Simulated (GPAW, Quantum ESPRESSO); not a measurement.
# Core-hole calculation of the O K edge in CsFeO2 (Fd-3m), part 2 of 2

What does one-electron theory with a core hole give for the O K edge of CsFeO2 (Fd-3m)?

GPAW 26.7.0; X-ray absorption from dipole matrix elements to empty bands, plane-wave PAW LDA+U.

So far. Step 2 (Ground state of the crystal): The mesh shows a gap of 3.50 eV, so the hole is first treated in a charged cell, without the excited electron.

### 4. Spectrum with FCH, O atom 5

The holes are 6.1 Å apart. In GPAW the data set carries the hole's charge, so charge=0 means a charged cell and charge=-1 a neutral one. The excited electron is left out and a uniform background balances the charge. After the field has converged, empty bands are computed with the density fixed and the dipole matrix elements are summed.

The absorber has 2 Fe at 1.86 Å (linear, site symmetry -3m).

xas.py reads:

```python
import numpy as np
from ase import Atoms
from ase.parallel import parprint, paropen
from gpaw import GPAW, PW, FermiDirac, Mixer, MixerDif, setup_paths
from gpaw.test import gen
setup_paths.insert(0, '.')
gen('O', name='fch1s', xcname='LDA', corehole=(1, 0, 1), write_xml=True)
from gpaw.mpi import world
world.barrier()

atoms = Atoms('Cs2Fe2O4',
    cell=[[0, 4.30062518, 4.30062518],
     [4.30062518, 0, 4.30062518],
     [4.30062518, 4.30062518, 0]],
    scaled_positions=[[0.5, 0.5, 0.5],
     [0.75, 0.75, 0.75],
     [0, 0, 0],
     [0.25, 0.25, 0.25],
     [0.125, 0.125, 0.125],
     [0.125, 0.125, 0.625],
     [0.125, 0.625, 0.125],
     [0.625, 0.125, 0.125]],
    magmoms=[0.0, 0.0, 4.0, -4.0, 0.0, 0.0, 0.0, 0.0],
    pbc=True)
atoms.calc = calc = GPAW(legacy_gpaw=True, mode=PW(500, force_complex_dtype=True), xc='LDA', setups={'Fe': ':d,5.3', 4: 'fch1s'},
    kpts={'size': (4, 4, 4), 'gamma': True}, occupations=FermiDirac(0.02),
    charge=0, mixer=MixerDif(0.05, 8, 50), maxiter=150,
    convergence={'density': 0.0001, 'eigenstates': 1e-6}, txt='scf.txt')
energy = atoms.get_potential_energy() + calc.get_reference_energy()
ef = calc.get_fermi_level()
out = dict(energy=energy, fermi=ef, forces=atoms.get_forces().tolist(), magmoms=atoms.get_magnetic_moments().tolist())
parprint(f'all-electron energy {energy:.4f} eV, Fermi level {ef:.4f} eV')
ev = np.array([[calc.get_eigenvalues(k, s) for k in range(len(calc.get_ibz_k_points()))] for s in range(calc.get_number_of_spins())])
out['homo'], out['lumo'], out['counts'] = ev[ev < ef].max(), ev[ev > ef].min(), sorted(set((ev < ef).sum((0, 2)).tolist()))
out['filled'] = (ev[:, 0] < ef).sum(1).tolist()

from ase.units import Ha
from gpaw.xas import dipole_matrix_elements
nb = int(calc.get_number_of_electrons() / 2) + 108
top, nb = nb, nb + 8 + nb // 12
nscf = calc.fixed_density(kpts={'size': (5, 5, 5), 'gamma': True}, nbands=nb,
    convergence={'bands': top, 'eigenstates': 5e-3}, maxiter=60, txt='nscf.txt')
cell = atoms.cell.array
ops = [cell.T @ U.T @ np.linalg.inv(cell.T) for U in nscf.wfs.kd.symmetry.op_scc]
filled = [29, 29]  # bands filled in the ground state, by spin
E = np.arange(-6, 34, 0.1)
fwhm = np.interp(E, [4, 25], [0.9, 3.5])
Y, X, zero, highest = 0, 0, 1e9, 1e9
for spin in range(nscf.get_number_of_spins()):
    wfs = nscf.wfs
    mine = wfs.bd.get_slice()  # this rank's bands
    A = dipole_matrix_elements(wfs.setups[4])
    eps = np.zeros((wfs.kd.nibzkpts, nb))
    d = np.zeros((3, A.shape[1], wfs.kd.nibzkpts, nb), complex)
    for kpt in wfs.kpt_u:
        if kpt.s == spin and 4 in kpt.P_ani:
            eps[kpt.k, mine] = kpt.eps_n * Ha
            d[:, :, kpt.k, mine] = (kpt.weight * wfs.nspins / 2) ** 0.5 * np.inner(A, kpt.P_ani[4])
    world.sum(eps)
    world.sum(d)
    T = np.einsum('amkn,bmkn->abkn', d, d.conj()).real
    T = sum(np.einsum('ai,ijkn,bj->abkn', R, T, R) for R in ops) / len(ops)
    empty = np.ones_like(eps, bool) & (np.arange(nb) >= filled[spin])
    zero, highest = min(zero, eps[empty].min()), min(highest, eps[:, top - 1].min())
    lines = [(eps, T, empty)] if spin == 0 else lines + [(eps, T, empty)]
for eps, T, empty in lines:
    f = np.einsum('aakn->akn', T).reshape(3, -1)
    x = eps.ravel() - zero
    w = np.interp(x, E, fwhm) / 2.35482
    g = np.exp(-0.5 * ((E[:, None] - x) / w) ** 2) / (w * (2 * np.pi) ** 0.5)
    Y = Y + (f * empty.ravel()) @ g.T
    X = X + (f * ~empty.ravel()) @ g.T
out.update(E=E.round(2).tolist(), xas=Y.tolist(), xes=X.tolist(), zero=zero, valid=highest - zero, nk=len(eps), nb=nb)
for i in range(0, len(E), 10):
    parprint(f'{E[i]:7.2f}', *(f'{v:10.3e}' for v in Y[:, i]))
import json
with paropen('out.json', 'w') as f:
    json.dump(out, f)
```

Launch:

```
OMP_NUM_THREADS=1 mpirun -n 4 gpaw python xas.py
```

Numbers of over 12 decimals in the logs are rounded to 6 here.

Log:

```text
Input parameters:
  convergence: {density: 0.0001,
                eigenstates: 1e-06}
  kpts: {gamma: True,
         size: (4, 4, 4)}
  maxiter: 150
  mixer: {backend: pulay,
          beta: 0.05,
          method: difference,
          nmaxold: 8,
          weight: 50}
  mode: {ecut: 500.0,
         force_complex_dtype: True,
         name: pw}
  occupations: {fixmagmom: False,
                name: fermi-dirac,
                width: 0.02}
  setups: {4: fch1s,
           Fe: :d,5.3}

Initialize ...

[... PAW data sets ...]

Reference energy: -499945.374821  # eV

Spin-polarized calculation.
Initial magnetic moment: 0.000000

[... convergence settings ...]
Symmetries present (total): 6
  [... symmetry matrices ...]

64 k-points: 4 x 4 x 4 Monkhorst-Pack grid + [1/8,1/8,1/8]
13 k-points in the irreducible part of the Brillouin zone
       k-points in crystal coordinates                weights
   0:     0.00000000    0.00000000    0.00000000          1/64
   1:     0.25000000    0.00000000   -0.25000000          6/64
   2:     0.25000000    0.00000000    0.00000000          6/64
   3:     0.25000000    0.25000000   -0.25000000          6/64
   4:     0.25000000    0.25000000    0.00000000          6/64
   5:     0.25000000    0.25000000    0.25000000          2/64
   6:     0.50000000    0.00000000    0.00000000          3/64
   7:     0.50000000    0.25000000   -0.25000000          6/64
   8:     0.50000000    0.25000000    0.00000000         12/64
   9:     0.50000000    0.25000000    0.25000000          6/64
          ...
  12:     0.50000000    0.50000000    0.50000000          1/64

Wave functions: Plane wave expansion
  Cutoff energy: 500.000 eV
  Number of coefficients (min, max): 4015, 4056
  Pulay-stress correction: 0.000000 eV/Ang^3 (de/decut=0.000000)
  Using FFTW library
  Wavefunction extrapolation:
    Improved wavefunction reuse through dual PAW basis

Occupation numbers: Fermi-Dirac:
  width: 0.0200  # eV

Eigensolver
   Davidson(niter=2)

Densities:
  Coarse grid: 32*32*32 grid
  Fine grid: 64*64*64 grid
  Total Charge: 1.000000

Density mixing:
  Method: difference
  Backend: pulay
  Linear mixing parameter: 0.05
  old densities: 8
  Width of damping distribution: 1.1
  Damping of long wavelength oscillations: 50

[... Hamiltonian set-up ...]
Number of atoms: 8
Number of atomic orbitals: 44
Number of bands in calculation: 39
Number of valence electrons: 58
Bands to converge: occupied

... initialized

Initializing position-dependent things.

Density initialized from atomic densities
Creating initial wave functions:
  39 bands from LCAO basis set

                           Cs

                    Cs

            O
              FeO
                 O
          O

       Fe

Atomic positions and initial magnetic moments

Positions:
   0 Cs     4.300625    4.300625    4.300625    ( 0.0000,  0.0000,  0.0000)
   1 Cs     6.450938    6.450938    6.450938    ( 0.0000,  0.0000,  0.0000)
   2 Fe     0.000000    0.000000    0.000000    ( 0.0000,  0.0000,  4.0000)
   3 Fe     2.150313    2.150313    2.150313    ( 0.0000,  0.0000, -4.0000)
   4 O      1.075156    1.075156    1.075156    ( 0.0000,  0.0000,  0.0000)
   5 O      3.225469    3.225469    1.075156    ( 0.0000,  0.0000,  0.0000)
   6 O      3.225469    1.075156    3.225469    ( 0.0000,  0.0000,  0.0000)
   7 O      1.075156    3.225469    3.225469    ( 0.0000,  0.0000,  0.0000)

Unit cell:
           periodic     x           y           z      points  spacing
  1. axis:    yes    0.000000    4.300625    4.300625    32     0.1552
  2. axis:    yes    4.300625    0.000000    4.300625    32     0.1552
  3. axis:    yes    4.300625    4.300625    0.000000    32     0.1552

  Lengths:   6.082002   6.082002   6.082002
  Angles:   60.000000  60.000000  60.000000

Effective grid spacing dv^(1/3) = 0.1693

iter:   1   -98.496137                   +0.0000
[...]
iter:  18   -84.264496c  -3.41  -2.80    -0.0000
iter:  19   -84.263547c  -3.33  -2.92    -0.0000
iter:  20   -84.263783c  -3.59  -3.37    -0.0000
iter:  21   -84.263925c  -4.26  -3.35    -0.0000
[...]
iter:  25   -84.263977c  -5.25  -3.70    +0.0000
iter:  26   -84.263933c  -5.57  -3.88    +0.0000
iter:  27   -84.263931c  -5.86  -3.99    +0.0000
iter:  28   -84.263939c  -6.34c -4.00    +0.0000
iter:  29   -84.263936c  -5.13  -4.14c   +0.0000
iter:  30   -84.263936c  -6.26c -4.23c   +0.0000

Converged after 30 iterations.

Dipole moment: (-5.621354, -5.621354, -5.621354) |e|*Ang

Total magnetic moment: (0.000000, 0.000000, 0.000000)
Local magnetic moments:
   0 Cs ( 0.000000,  0.000000,  0.002839)
   1 Cs ( 0.000000,  0.000000, -0.001600)
   2 Fe ( 0.000000,  0.000000,  4.089319)
   3 Fe ( 0.000000,  0.000000, -4.066971)
   4 O  ( 0.000000,  0.000000, -0.162825)
   5 O  ( 0.000000,  0.000000,  0.004753)
   6 O  ( 0.000000,  0.000000,  0.004753)
   7 O  ( 0.000000,  0.000000,  0.004753)

Energy contributions relative to reference atoms: (reference = -499945.374821)

Kinetic:        +28.705816
Potential:      -44.820598
External:        +0.000000
XC:             -68.337329
Entropy (-ST):   -0.000000
Local:           +0.188175
SIC:             +0.000000
--------------------------
Free energy:    -84.263936
Extrapolated:   -84.263936

Spin contamination: 5.845287 electrons
Showing only first 2 kpts
                      Up                     Down
 Kpt  Band  Eigenvalues  Occupancy  Eigenvalues  Occupancy
  0    27      3.04756    1.00000      3.03448    1.00000
  0    28      3.55651    1.00000      3.56566    1.00000
  0    29      7.12063    0.00000      7.04830    0.00000
  0    30      7.18356    0.00000      7.12242    0.00000

  1    27      3.01531    1.00000      2.99978    1.00000
  1    28      3.43690    1.00000      3.44816    1.00000
  1    29      7.03350    0.00000      6.95738    0.00000
  1    30      7.20872    0.00000      7.14618    0.00000

Fermi level: 4.43444

Gap: 3.363 eV
Transition (v -> c):
  (s=1, k=0, n=28, [0.00, 0.00, 0.00]) -> (s=1, k=6, n=29, [0.50, 0.00, 0.00])
Direct/indirect transitions are different
Direct gap: 3.467 eV
Transition at: (s=1, k=6, n=28, [0.50, 0.00, 0.00])

Forces in eV/Ang:
  0 Cs    0.08637    0.08637    0.08637
  1 Cs   -0.08468   -0.08468   -0.08468
  2 Fe   -1.67225   -1.67225   -1.67225
  3 Fe    1.51586    1.51586    1.51586
  4 O     0.15174    0.15174    0.15174
  5 O     0.00593    0.00593   -0.00891
  6 O     0.00593   -0.00891    0.00593
  7 O    -0.00891    0.00593    0.00593
Scalar-relativistic atomic LDA calculation for O (Oxygen, Z=8)
Core hole in 1s state (1s occupation: 1.0)
300 radial gridpoints.
|------------------------------------------------|
|------------------------------------------------|
[... the atom generator's iteration count ...]

Energy contributions:
-------------------------
Kinetic:      +54.046737
XC:            -5.876031
Potential:   -102.458324
-------------------------
Total:        -54.287618

state      eigenvalue         ekin         rmax
-----------------------------------------------
1s^1.0 :   -21.731873    30.611423        0.127
2s^2.0 :    -1.594915     4.066245        0.801
2p^4.0 :    -1.067100     3.825706        0.682
-----------------------------------------------
(units: Bohr and Hartree)

Generating PAW setup
Kinetic energy of the core from tauc = 30.636371
Cutoffs:
rc(s)=1.300
rc(p)=1.130
rc(d)=1.170
rc(vbar)=1.300
rc(comp)=1.260
rc(nct)=1.300

Kinetic energy of the core states: 30.611423
Charge: 1.0
Core electrons: 1.0
Valence electrons: 6.0
Pseudo-core charge: 0.000198
Shape function alpha=6.299
Pseudo-electron charge 5.280306
state    eigenvalue         norm
--------------------------------
2s(2) :    -1.594915     1.065643
*s    :    -0.594915
2p(4) :    -1.067100     0.787205
*p    :    -0.067100
*d    :     0.000000
--------------------------------

Diagonalizing with gridspacing h=0.050

state   all-electron     PAW
-------------------------------
2s:      -1.594915    -1.596334
2p:      -1.067100    -1.073375
*d:                   -0.060686
*f:                   -0.013559
-------------------------------
all-electron energy -500029.6388 eV, Fermi level 4.4344 eV
  -6.00  4.451e-59  4.451e-59  4.451e-59
  -5.00  1.151e-42  1.151e-42  1.151e-42
  -4.00  3.299e-29  3.299e-29  3.299e-29
  -3.00  1.074e-18  1.074e-18  1.074e-18
  -2.00  4.169e-11  4.169e-11  4.169e-11
  -1.00  2.168e-06  2.168e-06  2.168e-06
  -0.00  2.132e-04  2.132e-04  2.132e-04
[...]
31.00  1.128e-04  1.128e-04  1.128e-04
  32.00  9.762e-05  9.762e-05  9.762e-05
  33.00  8.963e-05  8.963e-05  8.963e-05
```

The O K spectrum, O atom 5, full core hole (charged cell) (energy from the lowest empty level; intensity scaled to a mean of 1 over the first 20 eV):

| E (eV) | intensity |
| --- | --- |
| -2.0 | 0.00 |
| -1.5 | 0.00 |
| -1.0 | 0.02 |
| -0.5 | 0.38 |
| 0.0 | 1.78 |
| 0.5 | 2.36 |
| 1.0 | 1.05 |
| 1.5 | 0.43 |
| 2.0 | 0.73 |
| 2.5 | 1.10 |
| 3.0 | 1.16 |
| 3.5 | 0.96 |
| 4.0 | 0.84 |
| 4.5 | 0.97 |
| 5.0 | 1.09 |
| 5.5 | 1.20 |
| 6.0 | 1.42 |
| 6.5 | 1.42 |
| 7.0 | 1.34 |
| 7.5 | 1.37 |
| 8.0 | 1.43 |
| 8.5 | 1.34 |
| 9.0 | 1.12 |
| 9.5 | 0.90 |
| 10.0 | 0.80 |
| 10.5 | 0.82 |
| 11.0 | 0.91 |
| 11.5 | 0.98 |
| 12.0 | 0.97 |
| 12.5 | 0.90 |
| 13.0 | 0.84 |
| 13.5 | 0.82 |
| 14.0 | 0.84 |
| 14.5 | 0.86 |
| 15.0 | 0.86 |
| 15.5 | 0.85 |
| 16.0 | 0.81 |
| 16.5 | 0.77 |
| 17.0 | 0.74 |
| 17.5 | 0.72 |
| 18.0 | 0.71 |
| 18.5 | 0.72 |
| 19.0 | 0.74 |
| 19.5 | 0.76 |
| 20.0 | 0.78 |
| 20.5 | 0.79 |
| 21.0 | 0.80 |
| 21.5 | 0.80 |
| 22.0 | 0.81 |
| 22.5 | 0.82 |
| 23.0 | 0.85 |
| 23.5 | 0.88 |
| 24.0 | 0.91 |
| 24.5 | 0.93 |
| 25.0 | 0.96 |
| 25.5 | 0.98 |
| 26.0 | 1.01 |
| 26.5 | 1.04 |
| 27.0 | 1.09 |
| 27.5 | 1.14 |
| 28.0 | 1.18 |
| 28.5 | 1.20 |
| 29.0 | 1.19 |
| 29.5 | 1.15 |
| 30.0 | 1.09 |
| 30.5 | 1.02 |
| 31.0 | 0.94 |
| 31.5 | 0.87 |
| 32.0 | 0.82 |

Main maxima below 24 eV (height): 0.4 eV (2.45), 2.8 eV (1.19), 6.2 eV (1.45), 8.0 eV (1.43) and 11.7 eV (0.99). A K edge sees empty p states; the first features are O p mixed into the empty d states of the Fe neighbours, and the broad ones above probably into the cations' higher empty bands.

The hole costs E(hole) − E(ground) = 518.67 eV, and the lowest empty level of the hole cell on the spectrum's mesh lies at 6.93 eV, which puts the zero at 525.60 eV. The functional and the charged cell's background leave an error in such absolute values: in the free atom LDA prices this hole 4.1 eV below PBE (computed apart), and PBE is itself good to a few eV.

### 5. Excitation energy, O atom 5

With the excited electron kept in the cell the system stays neutral, and the energy difference is an excitation energy by itself. In a small cell that electron takes up a good share of the lowest empty band, or all of one, which shifts the value from the true onset.

Changed against the first core-hole run: core hole to XCH, with the smearing that suits a partly filled band.

scf.py reads:

```python
import numpy as np
from ase import Atoms
from ase.parallel import parprint, paropen
from gpaw import GPAW, PW, FermiDirac, Mixer, MixerDif, setup_paths
from gpaw.test import gen
setup_paths.insert(0, '.')
gen('O', name='fch1s', xcname='LDA', corehole=(1, 0, 1), write_xml=True)
from gpaw.mpi import world
world.barrier()

atoms = Atoms('Cs2Fe2O4',
    cell=[[0, 4.30062518, 4.30062518],
     [4.30062518, 0, 4.30062518],
     [4.30062518, 4.30062518, 0]],
    scaled_positions=[[0.5, 0.5, 0.5],
     [0.75, 0.75, 0.75],
     [0, 0, 0],
     [0.25, 0.25, 0.25],
     [0.125, 0.125, 0.125],
     [0.125, 0.125, 0.625],
     [0.125, 0.625, 0.125],
     [0.625, 0.125, 0.125]],
    magmoms=[0.0, 0.0, 4.0, -4.0, 0.0, 0.0, 0.0, 0.0],
    pbc=True)
atoms.calc = calc = GPAW(legacy_gpaw=True, mode=PW(500, force_complex_dtype=True), xc='LDA', setups={'Fe': ':d,5.3', 4: 'fch1s'},
    kpts={'size': (4, 4, 4), 'gamma': True}, occupations=FermiDirac(0.04),
    charge=-1, mixer=MixerDif(0.05, 8, 50), maxiter=150,
    convergence={'density': 0.0001, 'eigenstates': 1e-6}, txt='scf.txt')
energy = atoms.get_potential_energy() + calc.get_reference_energy()
ef = calc.get_fermi_level()
out = dict(energy=energy, fermi=ef, forces=atoms.get_forces().tolist(), magmoms=atoms.get_magnetic_moments().tolist())
parprint(f'all-electron energy {energy:.4f} eV, Fermi level {ef:.4f} eV')
ev = np.array([[calc.get_eigenvalues(k, s) for k in range(len(calc.get_ibz_k_points()))] for s in range(calc.get_number_of_spins())])
out['homo'], out['lumo'], out['counts'] = ev[ev < ef].max(), ev[ev > ef].min(), sorted(set((ev < ef).sum((0, 2)).tolist()))
out['filled'] = (ev[:, 0] < ef).sum(1).tolist()
import json
with paropen('out.json', 'w') as f:
    json.dump(out, f)
```

Launch:

```
OMP_NUM_THREADS=1 mpirun -n 4 gpaw python scf.py
```

Log:

```text
Input parameters:
  charge: -1
  convergence: {density: 0.0001,
                eigenstates: 1e-06}
  kpts: {gamma: True,
         size: (4, 4, 4)}
  maxiter: 150
  mixer: {backend: pulay,
          beta: 0.05,
          method: difference,
          nmaxold: 8,
          weight: 50}
  mode: {ecut: 500.0,
         force_complex_dtype: True,
         name: pw}
  occupations: {fixmagmom: False,
                name: fermi-dirac,
                width: 0.04}
  setups: {4: fch1s,
           Fe: :d,5.3}

Initialize ...

[... PAW data sets ...]

Reference energy: -499945.374821  # eV
[...]
iter: 148   -76.948761c  -4.90  -2.87    -0.9917
iter: 149   -76.949312c  -5.35  -2.82    -0.9837
iter: 150   -76.949816c  -5.39  -2.81    -0.9471

Did not converge!

Here are some tips:

1) Make sure the geometry and spin-state is physically sound.
2) Use less aggressive density mixing.
3) Solve the eigenvalue problem more accurately at each scf-step.
4) Use a smoother distribution function for the occupation numbers.
5) Try adding more empty states.
6) Use enough k-points.
7) Don't let your structure optimization algorithm take too large steps.
8) Solve the Poisson equation more accurately.
9) Better initial guess for the wave functions.

See details here:

Errorcode: 42
```

The run stopped without converging, so none of its numbers is a property of the system.

The iterations didn't settle within their limit, so this step gives no result.

### 6. Runs not followed above

These runs aren't followed: redraws of a spectrum that repeat one shown, runs with a planted fault or a state judged unsound, or a program's part that gave no sound spectrum.

| program | step | status | elapsed |
| --- | --- | --- | --- |
| Quantum ESPRESSO | ground state | timeout | 12 min |

### 7. Summary of results

```
absorber and edge                                    : O K, atom 5 of the ground-state input (counted from 1)
surroundings                                         : 2 Fe at 1.86 Å (linear, site symmetry -3m)
highest intensity below 16 eV                        : 0.4 eV above the zero, height 2.45
photon energy of the zero (spin-polarised hole, raw) : 525.6 eV (LDA puts this hole about 4 eV below PBE, itself good to a few eV)
```

The O K edge of atom 5, with 2 Fe at 1.86 Å (linear, site symmetry -3m), has its highest intensity of the first 16 eV at 0.4 eV above the zero, near 526 eV in photon energy (LDA puts this hole about 4 eV below PBE, itself good to a few eV), 2.4 times the mean level of the first 20 eV (Gaussian full width 0.9 eV up to 4 eV, rising linearly to 3.5 eV at 25 eV). The same cell was also set up in Quantum ESPRESSO; that part failed, was judged unsound or used a data set known to give false states; its runs are listed without their results. The hole lies in one spin channel, while the script sums the empty states of both and takes the lower zero; where the two channels are split, this blurs and shifts the curve. The spins start antiferromagnetically in a simple order, which needn't be the measured one; gap and edge can depend on it. The holes are only 6.1 Å apart, so the shape is probably not converged with cell size; no larger cell was run here. The mesh is coarse (0.25 Å⁻¹ between points), so small maxima may be mesh ripples. The structure is a computed Materials Project entry and may be a hypothetical form.

[Banner, clock and machine lines of the logs are left out without a mark of their own.]

[Logs are printed without paths, hosts, clocks, repeated set-up lines and the standing remarks that a program may print on its own settings, such as how far it seeks lower states.]

[Hosts, paths, dates, database ids (printed as entryN), source tags and the programs' standing remarks are cut or masked in the printed files.]

[Lists of maxima count a maximum above −3 eV only where it reaches 4 % of the highest in the window and stands out from its surroundings by 2 % of it (1.5 % where it reaches 55 %); shoulders and weaker maxima are passed over, and of the rest the first, up to two pre-edge ones and the few strongest are named.]

[This study's Quantum ESPRESSO runs used version 7.5.]
